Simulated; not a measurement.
# Magnetic state of FeGe2 from several starts, part 2 of 2

Wanted: the moments of FeGe2 and the energy of each order that was tried.

Plane-wave spin-polarised DFT; first run at PBE; each input names its own settings.

So far, largest site moment (μB): step 2 (order 1, typed as ferro ++) 1.35; step 3 (run 2 (antiferro q=(1/2,1/2,1/2) +−+−)) 1.52; step 4 (order 3, typed as antiferro q=(0,0,1/2) +−−+) 0.335; step 5 (order 4, typed as antiferro +−) 1.10; step 6 (start 5: antiferro q=(0,0,1/2) +−+−) 1.44.

In doubt: couplings from runs with rigid moments are approximate, which bears on exchange couplings and what follows from them.

### Step 7. Order 6, typed as antiferro q=(0,1/2,0) +−+−

Level of this step: PBE; plane-wave spin-polarised DFT, collinear, default PAW files, self-consistent single point.

This order needs a doubled cell of 12 atoms.

This run holds the same structure in another cell (b 4.850 → 9.701 Å, c 9.701 → 4.850 Å).

input.yaml

```yaml
crystal:
  lattice:
    - [-2.9595565636, 2.9595565636, 2.45140301]
    - [5.9191131272, -5.9191131272, 4.90280602]
    - [2.9595565636, 2.9595565636, -2.45140301]
  atoms:
    - { symbol: Fe, position: [0.75, 0.375, 0.0], spin: 2.8 }
    - { symbol: Fe, position: [0.75, 0.875, 0.0], spin: -2.8 }
    - { symbol: Fe, position: [0.25, 0.125, 0.0], spin: 2.8 }
    - { symbol: Fe, position: [0.25, 0.625, 0.0], spin: -2.8 }
    - { symbol: Ge, position: [0.15489261, 0.327446305, 0.80978522] }
    - { symbol: Ge, position: [0.15489261, 0.827446305, 0.80978522] }
    - { symbol: Ge, position: [0.34510739, 0.077446305, 0.5] }
    - { symbol: Ge, position: [0.34510739, 0.577446305, 0.5] }
    - { symbol: Ge, position: [0.65489261, 0.422553695, 0.5] }
    - { symbol: Ge, position: [0.65489261, 0.922553695, 0.5] }
    - { symbol: Ge, position: [0.84510739, 0.172553695, 0.19021478] }
    - { symbol: Ge, position: [0.84510739, 0.672553695, 0.19021478] }
magnetization:
  spin_polarized: true
kpoints:
  mp_grid: { grid: [10, 5, 10] }
hamiltonian:
  xc: pbe
scf:
  occupations: { method: fermi_dirac, width: 0.05 }
  lower_state_search: "off"
checkpoint:
  write: ground.run
  compress: false
  write_wavefunctions: false
  write_every: 100000
```

Launch:

```bash
> dft run input.yaml --threads 4 --pin off --max-ram 8192MiB --backend cpu --events-out ev --progress --plain --runs-dir out
```

Numbers of over 12 decimals in the logs are rounded to 6 here.

What it wrote:

```text
[...]
Crystal: 12 atoms, lattice volume = 171.774 Å³
Basis set: ecut = 420 eV, 3343 PW (Γ)
Bands: 113, of which v1, the nominal top of the filled ones, is band 88 counted from 1 (87 counted from 0)
Symmetry: 2 space group operations
[...]
k-points: 252 of 500
[...]
Starting moments: Σ|m| = 11.2 μB on 4 of 12 sites
[...]
Free energy (F): -52282.190142 eV
[...]
Internal energy: -52282.132187 eV  (E = F + TS)
E sigma→0 (E₀):  -52282.161164 eV
Entropy (-TS):   -0.057955 eV (-4.830 meV/atom)
Fermi energy:    15.109003 eV
[...]
[key lines of the parts left out:]
SCF converged after 15 iterations
Magnetization: 0.0000 μB (88.0000 up, 88.0000 down)
```

It took 2.2 min on 4 threads of Arm Neoverse V1, shared host; peak memory 4.7 GiB; 8.8 min of CPU time.

The run ends antiferromagnetic, with moments up to 1.28 μB, 28.6 meV an atom above the first run in free energy.

### Step 8. Ranking

Lowest of the starts tried; no proof of the ground state. Ranking, by row:

```
                   typed order        final state  order kept  energy over the lowest (meV an atom)  energy (meV a magnetic atom)  largest moment (μB)  net moment (μB a cell)  atoms
antiferro q=(1/2,1/2,1/2) +-+-  antiferromagnetic         yes                                     0                             0                 1.52                       0     12
    antiferro q=(0,0,1/2) +-+-  antiferromagnetic         yes                                 0.177                         0.531                1.437                       0     12
                      ferro ++      ferromagnetic         yes                                 8.043                         24.13                 1.35                   2.444      6
    antiferro q=(0,1/2,0) +-+-  antiferromagnetic         yes                                 36.63                         109.9                1.276                       0     12
                  antiferro +-  antiferromagnetic         yes                                 60.81                         182.4                1.097                       0      6
    antiferro q=(0,0,1/2) +--+  antiferromagnetic         yes                                  66.8                         200.4                0.335                       0     12
```

### Step 9. Check by the couplings

Couplings from a run on the lowest state (rigid moments), the nearest shells, then any above a tenth of the largest J:

```
 pair  distance (Å)  mean J (meV)  range within the shell (meV)
Fe–Fe          2.45          47.7                             0
Fe–Fe          4.19         -6.76                             0
Fe–Fe          4.85          2.68                             0
Fe–Fe          4.90          1.37                             0
Fe–Fe          5.92         0.220                             0
Fe–Fe          6.41         0.481                             0
Fe–Fe          6.45        -0.133                             0
Fe–Fe          7.35          1.59                             0
```

With E = −Σ J e·e over ordered pairs, summed pair by pair out to 9.67 Å, the orders cost (meV a magnetic atom):

```
                   typed order  self-consistent  from the couplings
antiferro q=(1/2,1/2,1/2) +-+-              0.0                 0.0
    antiferro q=(0,0,1/2) +-+-              0.5                 2.8
                      ferro ++             24.1                18.4
    antiferro q=(0,1/2,0) +-+-            109.9               115.5
                  antiferro +-            182.4               164.9
    antiferro q=(0,0,1/2) +--+            200.4               196.1
```

### Step 10. Results

| Item | Value |
| --- | --- |
| lowest state found | antiferromagnetic (typed antiferro q=(1/2,1/2,1/2) +−+−) |
| largest site moment in that state | 1.52 μB |
| net moment a cell in that state | 0 μB |
| next state | antiferromagnetic, 0.531 meV a magnetic atom higher |

In words: Of the runs that finished, the antiferromagnetic state from the start «antiferro q=(1/2,1/2,1/2) +−+−» lies lowest, with moments up to 1.52 μB, 0.53 meV a magnetic atom below the next, another antiferromagnetic state. The two lowest states lie so close that the mesh, the functional or spin–orbit coupling could swap them. A coupling run on the lowest state with moments reads a negative rotation (-13 meV a cell at q = (0.00, 0.00, -0.50) of its cell, a point of a coarse mesh), so another order, collinear or not, may lie lower; for orders in the ranking the self-consistent energies outweigh this reading. The couplings rank the orders as the self-consistent runs do; the largest miss is 17.6 meV, on an order at 182 meV.

To bear in mind: Only free energies at a smearing of 0.05 eV are compared; with states at the Fermi level the differences shift at zero width. Only 6 distinct end states were reached, which is no proof of the ground state: further patterns and wavevectors are not in the ranking. Computed site moments are spin alone, inside a sphere; measured ones hold the orbital part as well. The cell is a computed entry of a database, at its computed volume; whether it is the phase that this substance takes at low temperature was not checked, so the results belong to this structure alone. The program's own search for lower states was off in the run that this rests on.

Comparison with the measured values:

| quantity | measured | PBE |
| --- | --- | --- |
| moment (Fe) (μB) | 1.2 | 1.52 (+26.7 %) |

Measured values from arxiv:2108.06882 (2021).

How well it matches: The moment is off by +26.7 %. No cell relaxation is part of this session.

[Logs and program files are shortened in this print: banners, set-up blocks, solver, clock and traceback lines can be left out without a mark of their own.]

[Logs are printed without paths, hosts, clocks, repeated set-up lines and the standing remarks that a program may print on its own settings, such as how far it seeks lower states.]

[Hosts, paths, dates, database ids (printed as entryN), source tags and the programs' standing remarks are cut or masked in the printed files.]

[Where a cell is said to come from a database of computed structures, the database is the Materials Project.]
